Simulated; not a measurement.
# Te2Pt (Moncheite, P-3m1): phonons and vibrational spectra, part 2 of 2

How does Te2Pt (Moncheite, P-3m1) vibrate, and is this structure a minimum?

DFT PBEsol, scalar-relativistic, plane waves, PAW; PAW set soft_1.

So far. Step 4 (Relaxing to small forces for the phonons): The largest force component left is 0.012 meV/Å and the pressure is 0.000 GPa, within the tolerances set. The cell now holds 24.26 Å³/atom. The relaxed cell has a = 4.044, c = 5.138 Å (conventional setting).

The database entry behind the starting cell differs from later determinations by our own check (about 0.4 % short, ideal inner coordinate), so it need not match the best structure at ambient conditions.

### 5. Modes at Γ

The zone centre is the only wavevector solved here; it holds the modes that light can see, as far as symmetry allows. No field response is asked, since the mesh shows no gap.

Contents of input.yaml:

```yaml
crystal:
  lattice:
    - [4.0442821069, 0.0, 0.0]
    - [-2.0221410535, 3.5024510447, 0.0]
    - [0.0, 0.0, 5.1381840188]
  atoms:
    - { symbol: Te, position: [0.3333333333, 0.6666666667, 0.2619605246] }
    - { symbol: Te, position: [0.6666666667, 0.3333333333, 0.7380394754] }
    - { symbol: Pt, position: [0.0, 0.0, 0.0] }
kpoints:
  mp_grid: { grid: [15, 15, 10] }
hamiltonian:
  xc: pbesol
  pseudopotentials: { kind: paw, paw: { folder: soft_1 }, xc_functional: pbe }
scf:
  occupations: { method: methfessel_paxton, width: 0.2 }
output:
  eigenvalues: true
phonons:
  method: dfpt
```

Started as:

```sh
$ dft run input.yaml --threads 4 --pin off --max-ram 8192MiB --backend cpu --events-out ev --progress --plain --runs-dir out
```

Numbers of over 12 decimals in the logs are rounded to 6 here.

Log:

```text
[...]
Crystal: 3 atoms, lattice volume = 72.782 Å³
Basis set: ecut = 420 eV, 1409 PW (Γ), exchange–correlation on 60×60×72 points (8 copies of the dense FFT grid, shifted against one another)
Bands: 30, of which v1, the nominal top of the filled ones, is band 25 counted from 1 (24 counted from 0)
Symmetry: 12 space group operations
k-points: 608 of 2250 (irreducible under 2 space group operations, time reversal used)
[...]
SCF iter   1: F=—  HF=-26190.860724 eV  |F-HF|=—  |Δ(HF+E_count)|=         —  Δρ=7.90e-2  dr2=6.05e0  ethr=3.10e-3  ⟨swp⟩=7.1  Hψ=82052  notcnv=0
[...]
SCF iter  12: F=-26189.815504 eV  HF=-26189.815504 eV  |F-HF|=1.82e-11  |Δ(HF+E_count)|=  2.55e-11  S|Δr|=    0.00e0  Δρ=8.54e-8  dr2=6.12e-12  ethr=1.00e-12  ⟨swp⟩=7.6  Hψ=100063  notcnv=0
SCF 1 converged in 12 iterations: F = -26189.815504 eV  dr2 = 6.12e-12
[...]
DFPT response loops at Γ: preconditioner auto → Kerker (q_TF=auto, 2.563 Å⁻¹) (partly filled bands, converged f_vac=0.008); β = 1.00, the filter's whole step (`scf.mixing.beta` (0.50) is not read by the response loops under this deck's `scf.mixing.preconditioner`; to damp them name `kerker` or `kerker_dos`, under which they read `scf.mixing.beta`, and type it under 1.00, their step now; both keys bind the ground state too); Broyden in place of MSR1
SCF converged after 12 iterations
[...]
Free energy (F): -26189.815504 eV
[...]
Internal energy: -26189.813559 eV  (E = F + TS)
E sigma→0 (E₀):  -26189.815018 eV
Entropy (-TS):   -0.001945 eV (-0.648 meV/atom)
Fermi energy:    13.763600 eV
[...]
--- Band table (eV; the first three rows and the last of 608) ---
  k-point 0: bands = [... 21 lower, 11.1106, 13.2685, 13.2685, 14.6696, 14.6696, 15.3558, 16.3003, 17.9243, ... 1 higher]
  k-point 1: bands = [... 21 lower, 11.1229, 13.1637, 13.1637, 14.8114, 14.8114, 15.0378, 16.3927, 18.1589, ... 1 higher]
  k-point 2: bands = [... 21 lower, 11.1609, 12.9406, 12.9406, 14.3271, 15.1440, 15.1440, 16.6705, 18.6252, ... 1 higher]
  k-point 607: bands = [... 21 lower, 10.3421, 10.7947, 11.2617, 12.5703, 14.4561, 14.7651, 17.1435, 19.3118, ... 1 higher]
--- Phonons (Γ-DFPT): 4 representative perturbations + reference, on 608 of 2250 k-points (Σ response iterations 12) ---
  k mesh reduced under 2 symmetry operations, with k and −k counted as one. Each operation leaves every solved perturbation unchanged. A smaller set is not used because it would not reduce the number of displacements times k-points to solve
  ASR residual: 3.407e-5 → 0.000e0 eV/Å²; symmetrization residual: 3.489e-5 eV/Å²
  ASR residual per site (eV/Å²): 1.03e-5 1.03e-5 3.41e-5
  Γ frequencies (cm⁻¹): 0.00 0.00 0.00 105.38 105.38 152.29 161.49 170.15 170.15
  non-analytic LO–TO correction: not included (Born effective charges unavailable; polar crystals: no LO–TO splitting at Γ)
```

Run time: 4.7 min. Hardware: 4 threads of AMD EPYC (Zen 3), shared host; peak memory 3.7 GiB.

Reading the cycles: dr2 is the Hartree energy of the density residual (eV), the measure of convergence; HF is the Harris–Foulkes estimate of the energy, which meets the free energy F at convergence.

Numbers from this step:

| Item | Value |
| --- | --- |
| sum-rule residual before enforcement | 3.41e-5 eV/Å² |
| point group | -3m |
| highest optical mode at the zone centre (no LO-TO term) | 170.2 cm⁻¹ |
| lowest optical zone-centre mode | 105.4 cm⁻¹ |

Patterns of degenerate modes are one choice out of their space. The modes at Γ (shares of kinetic energy by element, %):

```
mode  frequency (cm⁻¹)  symmetry  Te %  Pt %
   1               0.0  acoustic    57    43
   2               0.0  acoustic    57    43
   3               0.0  acoustic    57    43
   4             105.4        Eg   100     0
   5             105.4        Eg   100     0
   6             152.3       A1g   100     0
   7             161.5       A2u    43    57
   8             170.2        Eu    43    57
   9             170.2        Eu    43    57
```

Displacements in mode 4 (105.4 cm⁻¹), the largest set to 1:
```
Te1  1.00  0.00  0.00
Te2 -1.00  0.00  0.00
Pt3  0.00  0.00  0.00
```

Displacements in mode 8 (170.2 cm⁻¹), the largest set to 1:
```
Te1 -0.76  0.00  0.00
Te2 -0.76  0.00  0.00
Pt3  1.00  0.00  0.00
```

Before it was imposed, the acoustic sum rule was missed by 3.4e-5 eV/Å². Small misses are needed for a sound result but don't prove that mesh and cutoff are converged. The lowest optical mode is real, 105 cm⁻¹.

### 6. Outcome

```
space group after relaxation (within 0.01 Å)            : P-3m1
volume per atom                                         : 24.3 Å³
electronic character                                    : no gap on this mesh
highest optical mode at the zone centre (no LO-TO term) : 170 cm⁻¹
lowest optical zone-centre mode                         : 105 cm⁻¹
imaginary modes at Γ (the only wavevector solved)       : none
```

In words: The structure is stable against zone-centre distortions, since no mode there is imaginary; other wavevectors were not solved, so zone-boundary instabilities are untested. The optical modes at Γ span 105 to 170 cm⁻¹. No dispersion was computed. With no gap, or one that is small against the smearing, the frequencies hang on the k mesh and the smearing, most of all near Kohn anomalies. Spin-orbit coupling is left out, which can matter for the heavy elements here. The PAW files were made for PBE and serve the other functionals too. These are harmonic frequencies at zero temperature: anharmonic shifts, linewidths and thermal expansion are left out.

Comparison with the measured values:

```
                                    quantity  measured  PBEsol, PAW; PAW set soft_1
                      lattice constant a (Å)    4.0257               4.044 (+0.5 %)
                      lattice constant c (Å)    5.2235               5.138 (-1.6 %)
Raman mode, Eg, in-plane Te vibration (cm⁻¹)       110                 105 (-4.2 %)
   Raman mode, A1g, out-of-plane Te … (cm⁻¹)       157                 152 (-3.0 %)
```

Measured values from arxiv:1807.08227 (2018) and arxiv:1703.04242 (2017).

Verdict: The lattice constant a is off by +0.5 %: good agreement. The lattice constant c is off by -1.6 %: fair agreement. The Raman mode is off by -4.2 %: fair agreement. The Raman mode is off by -3.0 %: fair agreement. The grades are ours: good and fair within 0.7 and 1.5 % for the lattice constant a, 0.8 and 2 % for the lattice constant c and 3 and 7 % for the Raman mode. For lattice constants and Raman mode the calculation has a static lattice, without zero-point motion or thermal expansion (measured at up to 300 K).

[Logs are printed without paths, hosts, clocks, repeated set-up lines and the standing remarks that a program may print on its own settings, such as how far it seeks lower states.]

[Hosts, paths, dates, database ids (printed as entryN), source tags and the programs' standing remarks are cut or masked in the printed files.]
